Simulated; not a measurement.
# Bands, cutoff and cost in G0W0 for In2S3 (Imm2)

How do accuracy and time trade against each other in G0W0 on In2S3 (Imm2)?

Method: G0W0 on LDA, plane waves, PAW; PAW set soft_1.

## 1. The structure

The structure is orthorhombic, space group Imm2 (No. 44). Conventional cell: a = 3.969 Å, b = 12.086 Å, c = 5.585 Å, α = 90.00°, β = 90.00°, γ = 90.00°. In has 4 S at 2.39 to 2.52 Å nearest. Nearest to S lie 3 In at 2.51 to 2.52 Å. S has 2 In at 2.39 Å nearest. Farther neighbours and most contacts between anions are not listed.

The cell and positions are those that the Materials Project relaxed with its own functionals (PBE, PBE+U or r2SCAN), kept fixed.

## 2. 174 empty bands, screening to 69 eV

Now the one-shot GW correction: screening in the RPA, then the self-energy of the levels asked for. This step takes PAW set soft_1 files.

Contents of input.yaml:

```yaml
crystal:
  lattice:
    - [-1.984383, 6.04316297, 2.79250246]
    - [1.984383, -6.04316297, 2.79250246]
    - [1.984383, 6.04316297, -2.79250246]
  atoms:
    - { symbol: In, position: [0.8347406, 0.99162093, 0.84311967] }
    - { symbol: In, position: [0.14850126, 0.99162093, 0.15688033] }
    - { symbol: S, position: [0.10597994, 0.76854349, 0.33743646] }
    - { symbol: S, position: [0.43110704, 0.76854349, 0.66256354] }
    - { symbol: S, position: [0.72967216, 0.72967216, 0.0] }
kpoints:
  mp_grid: { grid: [6, 6, 6] }
hamiltonian:
  xc: lda
  pseudopotentials: { kind: paw, paw: { folder: soft_1 }, xc_functional: pbe }
scf:
  occupations: { method: fixed }
gw:
  n_empty_bands: 174
  ecut_chi: 69
  qp_bands: [v2, c2]
  qp_kpoints: band_edges
  screening: { model: contour_deformation }
```

On the command line:

```bash
dft run input.yaml --threads 2 --pin off --max-ram 73728MiB --backend cuda --events-out ev --progress --plain --runs-dir out --devices 1 --max-vram 13GiB
```

Numbers of over 12 decimals in the logs are rounded to 6 here.

What it wrote:

```text
GPUs: using 1 of 1 available (devices: 1).
Engine: dft, x86_64-unknown-linux-gnu
Pseudopotentials: kind: paw
Pseudopotential: In, paw, valence charge 13, recommended cutoff 420 eV (normal), soft_1/In.paw
Pseudopotential: S, paw, valence charge 6, recommended cutoff 420 eV (normal), soft_1/S.paw
Functional definition: SPW92
  exchange = slater_x
  correlation = pw_c
device memory: the entry about to start is reckoned to put 2.8 GiB on a device that reports 46.3 GiB free (of which the cap on the GPU budget leaves the run 13.0 GiB)
GPU FFT provider: cuFFT
GPU libraries: cuBLAS 13.8.2, cuFFT 12.4.0, cuSOLVER 12.3.4
Crystal: 5 atoms, lattice volume = 133.950 Å³
Basis set: ecut = 420 eV, 2627 PW (Γ)
Bands: 27, of which v1, the nominal top of the filled ones, is band 22 counted from 1 (21 counted from 0)
Symmetry: 4 space group operations
Space group: Imm2 (ITA 44), of the structure as read, at distance tolerance 5.1e-5 Å
k-points: 46 of 216 (time reversal used)
Non-local potential: In, projectors of the file, l = 0: 2, l = 1: 2, l = 2: 2, l = 3: 1
Non-local potential: S, projectors of the file, l = 0: 2, l = 1: 2, l = 2: 1
PAW form: soft (Blöchl's): semilocal exchange-correlation on the pseudo side does not see the compensation charge
PAW frozen core: In, regenerated for the run's functional, and the local potential with it (the file was generated under x = pbe(κ = 0.804, μ = 0.219515), c = pbe(β = 0.066725))
PAW frozen core: S, regenerated for the run's functional, and the local potential with it (the file was generated under x = pbe(κ = 0.804, μ = 0.219515), c = pbe(β = 0.066725))
PAW one-centre angular grid: In, 590 points (default); XC on 64 Gauss nodes
PAW one-centre angular grid: S, 110 points (default); XC on 64 Gauss nodes
Initial density: superposition of atomic densities (chi_scale 0.1, normalization cell, long waves kept (reshape's long-wave potential 0.05 eV rms))
Initial wavefunctions: pseudopotential atomic-orbital guess
GPU buffer pool allocated for 110592 grid points (all kernels)
GPU transforms: local potential and band sums: pruned to the plane-wave sphere, on 48×48×48
Functional: x = slater, c = lda
SCF iter   1: F=—  HF=-13525.879566 eV  |F-HF|=—  |Δ(HF+E_count)|=         —  Δρ=2.79e-2  dr2=1.13e0  ethr=3.10e-3  ⟨swp⟩=5.9  Hψ=5549  notcnv=0  defer=123
preconditioner: auto → Resta (q_TF=auto, 2.266 Å⁻¹)  ε∞=3.6  [insulator: Δε(μ)=1.061 eV  Ē_g=13.126 eV  n_scr=34 (ndim 8)  ℏωp=21.3 eV  f_vac=0.000  ε∞_Penn≈3.6]
SCF iter   2: F=—  HF=-13525.581272 eV  |F-HF|=—  |Δ(HF+E_count)|=   2.98e-1  Δρ=1.46e-2  dr2=2.93e-1  ethr=2.57e-3  ⟨swp⟩=2.0  Hψ=1692  notcnv=0  defer=133
SCF iter   3: F=—  HF=-13525.491643 eV  |F-HF|=—  |Δ(HF+E_count)|=   8.96e-2  Δρ=2.69e-3  dr2=1.90e-2  ethr=6.65e-4  ⟨swp⟩=2.4  Hψ=1723  notcnv=0  defer=138
SCF iter   4: F=—  HF=-13525.488243 eV  |F-HF|=—  |Δ(HF+E_count)|=   3.40e-3  Δρ=9.51e-4  dr2=1.83e-3  ethr=4.31e-5  ⟨swp⟩=2.5  Hψ=1775  notcnv=0  defer=138
SCF iter   5: F=—  HF=-13525.488436 eV  |F-HF|=—  |Δ(HF+E_count)|=   1.93e-4  Δρ=3.84e-4  dr2=2.81e-4  ethr=4.17e-6  ⟨swp⟩=2.9  Hψ=2642  notcnv=0  defer=138
SCF iter   6: F=—  HF=-13525.488423 eV  |F-HF|=—  |Δ(HF+E_count)|=   1.29e-5  Δρ=1.02e-4  dr2=2.22e-5  ethr=6.39e-7  ⟨swp⟩=2.6  Hψ=1962  notcnv=0  defer=137
SCF iter   7: F=—  HF=-13525.488430 eV  |F-HF|=—  |Δ(HF+E_count)|=   6.59e-6  Δρ=2.69e-5  dr2=1.33e-6  ethr=5.04e-8  ⟨swp⟩=2.0  Hψ=1606  notcnv=0  defer=79
SCF iter   8: F=—  HF=-13525.488430 eV  |F-HF|=—  |Δ(HF+E_count)|=   3.90e-8  Δρ=9.77e-6  dr2=2.06e-7  ethr=3.03e-9  ⟨swp⟩=2.0  Hψ=2208  notcnv=0  defer=79
SCF iter   9: F=-13525.488430 eV  HF=-13525.488430 eV  |F-HF|=5.85e-9  |Δ(HF+E_count)|=   1.21e-8  Δρ=2.73e-6  dr2=1.51e-8  ethr=2.27e-10  ⟨swp⟩=11.4  Hψ=5915  notcnv=0
SCF 1 converged in 9 iterations: F = -13525.488430 eV  dr2 = 1.51e-8
  greatest PAW one-centre occupation: 0.984 electrons in one spin orbital (limit 2), on the In atom at site 0 (counted from 0), in its partial waves of l = 2
device memory: the entry about to start is reckoned to put 3.1 GiB (of the 3.4 GiB reckoned in all, the device holds 0.3 GiB already) on a device that reports 46.0 GiB free (of which the cap on the GPU budget leaves the run 12.8 GiB)
NSCF: frozen V_eff on 46 k-points, pencils in batches of 32, up to order 108
the band table was solved once the SCF had ended and its energy, with any forces and stress, was formed, with the checks that follow a solve (5881 applications of the Hamiltonian). They found nothing against the state; the energy, forces and stress were not computed again (output.eigenvalues in the input reference)
device memory: the entry about to start is reckoned to put 3.3 GiB on a device that reports 46.2 GiB free (of which the cap on the GPU budget leaves the run 13.0 GiB)
NSCF: frozen V_eff on 46 k-points
G₀W₀ screening: q 1/46
[... further progress lines ...]
device memory: the entry about to start is reckoned to put 0.7 GiB on a device that reports 48.3 GiB free (of which the cap on the GPU budget leaves the run 13.0 GiB)
NSCF: frozen V_eff on 1 k-points
device memory: the entry about to start is reckoned to put 0.7 GiB on a device that reports 48.2 GiB free (of which the cap on the GPU budget leaves the run 13.0 GiB)
NSCF: frozen V_eff on 1 k-points
device memory: the entry about to start is reckoned to put 0.7 GiB on a device that reports 47.8 GiB free (of which the cap on the GPU budget leaves the run 13.0 GiB)
NSCF: frozen V_eff on 1 k-points
device memory: the entry about to start is reckoned to put 0.7 GiB on a device that reports 47.8 GiB free (of which the cap on the GPU budget leaves the run 13.0 GiB)
NSCF: frozen V_eff on 1 k-points
SCF converged after 9 iterations
Free energy (F): -13525.488430 eV
Harris-Foulkes:  -13525.488430 eV  (|F-HF|=5.85e-9)
Internal energy: -13525.488430 eV  (E = F + TS)
E sigma→0 (E₀):  -13525.488430 eV
Fermi energy:    5.032528 eV
--- Per-component energies (eV) ---
  E_band       = -189.112938
  E_kinetic    = 754.030606
  E_local      = -3281.633282  (includes V_loc(G=0)·N_el)
  E_nonlocal   = 768.661011
  E_hartree    = 1293.494348
  E_xc         = -544.881052
  E_vxc        = -425.309349  (∫ρ·V_xc dr)
  E_paw        = -9872.059323  (= ΣΔE_a)
  E_vpaw       = -591.851176  (= ΣTr[D̂ρ^β])
  E_aug_tail   = 0.000160  (compensation charges beyond the density's cutoff)
  E_ewald      = -2644.129559
  E_core_change = 1.028662  (= ΣΔE_core)
  E_smearing   = -0.000000  (= −TS)
  E_closure    = 0.000000  (closes the sum)
  Σ components = -13525.488430   (vs F -13525.488430, Δ=0.00e0)
--- Band table (eV; the first three rows and the last of 46) ---
  k-point 0: bands = [... 18 lower, 3.1898, 4.1635, 4.2479, 4.9626, 5.6522, 7.7774, 9.1356, 9.4173, ... 1 higher]
  k-point 1: bands = [... 18 lower, 2.6532, 3.9468, 3.9745, 4.3975, 6.6116, 8.4933, 9.1467, 9.3769, ... 1 higher]
  k-point 2: bands = [... 18 lower, 2.6734, 3.2910, 3.4634, 3.8965, 7.5080, 8.1423, 8.2283, 8.9396, ... 1 higher]
  k-point 45: bands = [... 18 lower, 3.2243, 3.2311, 3.4051, 5.0325, 6.9458, 7.2828, 7.3438, 9.4701, ... 1 higher]
--- G₀W₀: contour deformation, 7 samples at zero and on the imaginary axis and 2 off it, 216 q-points, 174 empty bands' worth ---
  eigenvalues of the whole cell's RPA ε∞ on this k-mesh (on a slab, of 1 + 4πα/V) = 5.8923, 6.1830, 7.2002; static W/v taken at q = 0 is 0.152035
  gw.qp_kpoints: band_edges: 28 of 46 stored k-points solved, in 1 pass; an edge of the gap read off the rows below is read off those points alone
    valence top: of the k-points left out ik 28 came nearest to being solved in a further pass, in band 22 (counted from 1, as in the quasiparticle table): it holds the edge there only if its correction is more favourable than any solved in that band by at least 0.498 eV; those differ by 0.064 eV
    conduction bottom: of the k-points left out ik 1 came nearest to being solved in a further pass, in band 23 (counted from 1, as in the quasiparticle table): it holds the edge there only if its correction is more favourable than any solved in that band by at least 0.782 eV; those differ by 0.381 eV
  `?` marks the rows in doubt; gw_qp.tsv's column doubts and the gw_qp event give each row's grounds
    ik  band        ε_KS         Σx   Σc(E_QP)       V_xc       Z   E_QP_lin       E_QP  E_QP is
     0    21      4.2479   -18.5257     2.1028   -16.1662  0.7358     3.9891     3.9912  root
     0    22      4.9626   -18.3693     2.5861   -15.4170  0.7228     4.5909     4.5965  root
     0    23      5.6522   -10.0135    -3.0082   -13.7842  0.7762     6.3997     6.4147  root
     0    24      7.7774    -8.4559    -3.9848   -13.3159  0.7715     8.6477     8.6527  root
     3    21      3.2193   -17.5630     2.7077   -14.4744  0.7181     2.8318     2.8384  root
     3    22      3.6101   -17.1991     2.8535   -13.9260  0.7028     3.1799     3.1906  root
     3    23      7.5372    -6.4428    -3.6161   -10.6443  0.7887     8.1435     8.1225  root ?
     3    24      7.5493    -9.4727    -3.7991   -14.2294  0.7674     8.5042     8.5067  root
     4    21      3.9940   -18.5680     2.2872   -15.9932  0.7347     3.7036     3.7064  root
     4    22      4.5715   -17.9883     2.5548   -15.0646  0.7212     4.1965     4.2026  root
     4    23      6.6706   -10.6539    -3.2683   -14.7617  0.7647     7.5001     7.5100  root
     4    24      8.3104   -10.1568    -4.2017   -15.3891  0.7486     9.3499     9.3409  root
     8    21      3.9522   -18.3259     2.2988   -15.7316  0.7314     3.6536     3.6567  root
     8    22      4.5616   -17.9172     2.6179   -14.9164  0.7192     4.1718     4.1787  root
     8    23      6.8853   -10.8146    -3.3744   -15.0580  0.7613     7.7468     7.7544  root
     8    24      8.1615    -9.9937    -4.1142   -15.1173  0.7523     9.1774     9.1709  root
     9    21      4.0777   -18.5142     2.1885   -16.0564  0.7359     3.8059     3.8083  root
     9    22      4.9094   -18.2743     2.6359   -15.2611  0.7212     4.5260     4.5320  root
     9    23      6.2387   -10.8883    -2.9915   -14.6504  0.7671     6.9959     7.0093  root
     9    24      7.6662    -8.9110    -3.9504   -13.7639  0.7689     8.5651     8.5687  root
    10    21      3.7333   -18.2627     2.4488   -15.4908  0.7296     3.4063     3.4102  root
    10    22      4.3150   -18.0300     2.6347   -15.0126  0.7190     3.9256     3.9322  root
    10    23      6.9768    -9.7242    -3.6055   -14.2453  0.7697     7.8860     7.8924  root
    10    24      7.8119    -8.9092    -3.8841   -13.7099  0.7684     8.7253     8.7284  root
    13    21      3.7804   -18.1292     2.3702   -15.4518  0.7275     3.4697     3.4733  root
[...]
42    24      7.4609    -7.9582    -3.8130   -12.5702  0.7774     8.2503     8.2598  root
    43    21      3.4427   -17.7558     2.4422   -14.9853  0.7235     3.1100     3.1144  root
    43    22      4.6211   -17.9884     2.7163   -14.8709  0.7173     4.2120     4.2198  root
    43    23      7.3018   -10.6855    -3.6692   -15.2887  0.7569     8.2337     8.2358  root
    43    24      7.6219    -8.7065    -3.7649   -13.3420  0.7713     8.4864     8.4924  root
    45    21      3.4051   -18.6442     2.1926   -16.2087  0.7402     3.1602     3.1621  root
    45    22      5.0325   -18.4810     2.6481   -15.4578  0.7222     4.6515     4.6574  root
    45    23      6.9458   -10.6003    -3.6031   -15.1227  0.7614     7.8607     7.8650  root
    45    24      7.2828    -7.0582    -3.7459   -11.4543  0.7856     7.9764     7.9330  root ?
```

Elapsed: 2 min, on 1 × NVIDIA H100 80GB HBM3 (shared by 6 runs) with 2 threads of AMD EPYC 7R13 (Zen 3), shared host; peak memory 1.8 GiB; 2.8 min of CPU time.

Reading the cycles: dr2 is the Hartree energy of the density residual (eV), the measure of convergence; HF is the Harris–Foulkes estimate of the energy, which meets the free energy F at convergence.

This step gave:

```yaml
bands_summed: 196
rpa_eps_infinity_on_this_mesh_eigenvalues: 5.892, 6.183, 7.200
plane_waves_in_the_screening_matrix: 173
q_points_in_the_mesh: 216
g0w0_gap_on_the_mesh: 1.757 eV
k_of_the_valence_top: -0.5, -0.5, -0.5
k_of_the_conduction_bottom: 0, 0, 0
starting_gap_on_the_mesh: 0.6197 eV
z_at_the_valence_top: 0.7222
z_at_the_conduction_bottom: 0.7762
least_direct_g0w0_gap_on_the_computed_points: 1.818 eV
```

The gap on the mesh goes from 0.62 eV to 1.76 eV, a correction of +1.14 eV. Between the two edge states, bare exchange in place of the xc potential would open the gap by 6.79 eV, and correlation takes back 5.66 eV.

## 3. 493 empty bands, screening to 138 eV

Another rung: the empty bands reach about as high as the screening cutoff, so the two stay in balance.

input.yaml, as its differences from that of step 2:

```diff
@@ -19,4 +19,4 @@
 gw:
-  n_empty_bands: 174
-  ecut_chi: 69
+  n_empty_bands: 493
+  ecut_chi: 138
   qp_bands: [v2, c2]
```

What it wrote:

```text
GPUs: using 1 of 1 available (devices: 1).
[...]
GPU FFT provider: cuFFT
GPU libraries: cuBLAS 13.8.2, cuFFT 12.4.0, cuSOLVER 12.3.4
Crystal: 5 atoms, lattice volume = 133.950 Å³
Basis set: ecut = 420 eV, 2627 PW (Γ)
Bands: 27, of which v1, the nominal top of the filled ones, is band 22 counted from 1 (21 counted from 0)
Symmetry: 4 space group operations
[...]
k-points: 46 of 216 (time reversal used)
[...]
GPU buffer pool allocated for 110592 grid points (all kernels)
[...]
SCF iter   1: F=—  HF=-13525.879566 eV  |F-HF|=—  |Δ(HF+E_count)|=         —  Δρ=2.79e-2  dr2=1.13e0  ethr=3.10e-3  ⟨swp⟩=5.9  Hψ=5549  notcnv=0  defer=123
[...]
SCF iter   9: F=-13525.488430 eV  HF=-13525.488430 eV  |F-HF|=5.85e-9  |Δ(HF+E_count)|=   1.21e-8  Δρ=2.73e-6  dr2=1.51e-8  ethr=2.27e-10  ⟨swp⟩=11.4  Hψ=5915  notcnv=0
SCF 1 converged in 9 iterations: F = -13525.488430 eV  dr2 = 1.51e-8
[...]
NSCF: frozen V_eff on 46 k-points, pencils in batches of 32, up to order 108
[...]
NSCF: frozen V_eff on 46 k-points
G₀W₀ screening: q 1/46
[... further progress lines ...]
[...]
SCF converged after 9 iterations
Free energy (F): -13525.488430 eV
[...]
Internal energy: -13525.488430 eV  (E = F + TS)
E sigma→0 (E₀):  -13525.488430 eV
Fermi energy:    5.032528 eV
[...]
--- Band table (eV; the first three rows and the last of 46) ---
  k-point 0: bands = [... 18 lower, 3.1898, 4.1635, 4.2479, 4.9626, 5.6522, 7.7774, 9.1356, 9.4173, ... 1 higher]
[...]
3    23      7.5372    -6.4428    -3.7723   -10.6443  0.7873     7.9733     7.9663  root
     3    24      7.5493    -9.4727    -4.1368   -14.2294  0.7644     8.1968     8.1691  root
[...]
8    24      8.1615    -9.9937    -4.4815   -15.1173  0.7490     8.8416     8.8037  root ?
[...]
9    22      4.9094   -18.2743     2.3552   -15.2611  0.7168     4.2046     4.2514  root ?
[...]
14    22      4.8351   -18.1690     2.4471   -15.0584  0.7144     4.1196     4.1717  root ?
[...]
18    22      4.5514   -17.8892     2.4465   -14.7838  0.7127     3.8430     3.8925  root ?
[...]
19    22      4.8149   -18.1616     2.4775   -15.0190  0.7136     4.0960     4.1498  root ?
[...]
22    22      4.8130   -18.1249     2.4520   -15.0096  0.7140     4.0976     4.1497  root ?
[...]
25    22      4.8140   -18.1582     2.4780   -15.0151  0.7136     4.0951     4.1489  root ?
[...]
26    22      4.5552   -17.9063     2.4619   -14.7839  0.7124     3.8439     3.8947  root ?
[...]
41    22      4.5695   -17.8751     2.4767   -14.7355  0.7120     3.8534     3.9065  root ?
[...]
42    22      5.0143   -18.4506     2.3464   -15.4446  0.7178     4.3070     4.3548  root ?
[...]
43    22      4.6211   -17.9884     2.4546   -14.8709  0.7131     3.9055     3.9581  root ?
[...]
43    24      7.6219    -8.7065    -4.0638   -13.3420  0.7687     8.2120     8.1935  root
    45    21      3.4051   -18.6442     1.8715   -16.2087  0.7359     2.8236     2.8411  root
    45    22      5.0325   -18.4810     2.3620   -15.4578  0.7176     4.3223     4.3713  root ?
    45    23      6.9458   -10.6003    -3.9563   -15.1227  0.7578     7.5292     7.5119  root
    45    24      7.2828    -7.0582    -3.9145   -11.4543  0.7840     7.7742     7.7644  root
```

Elapsed: 7.5 min, on 1 × NVIDIA H100 80GB HBM3 (shared by 6 runs) with 2 threads; peak memory 4.2 GiB.

Numbers from this step:

* bands summed: 515
* RPA ε∞ on this mesh (eigenvalues): 5.859, 6.136, 7.149
* plane waves in the screening matrix: 513
* q-points in the mesh: 216
* G0W0 gap on the mesh: 1.737 eV
* k of the valence top: -0.5, -0.5, -0.5
* k of the conduction bottom: 0, 0, 0
* starting gap on the mesh: 0.6197 eV
* Z at the valence top: 0.7176
* Z at the conduction bottom: 0.7727
* least direct G0W0 gap on the computed points: 1.800 eV

Against the run with 6×6×6 mesh, 174 empty bands, screening to 69 eV, PAW set soft_1 files, the gap moves by −0.02 eV.

[end of part 1 of 2]

[Paths, hosts, dates, memory and timing lines, banners, echoed tables and standing remarks are left out of the program output.]

[Logs are printed without paths, hosts, clocks, repeated set-up lines and the standing remarks that a program may print on its own settings, such as how far it seeks lower states.]

[Runs of the session that timed out or met a known fault of the program may be left out.]

[Cells called generated may have been cut or substituted from an entry of the Crystallography Open Database or the Materials Project.]

[Hosts, paths, dates, database ids (printed as entryN), source tags and the programs' standing remarks are cut or masked in the printed files.]
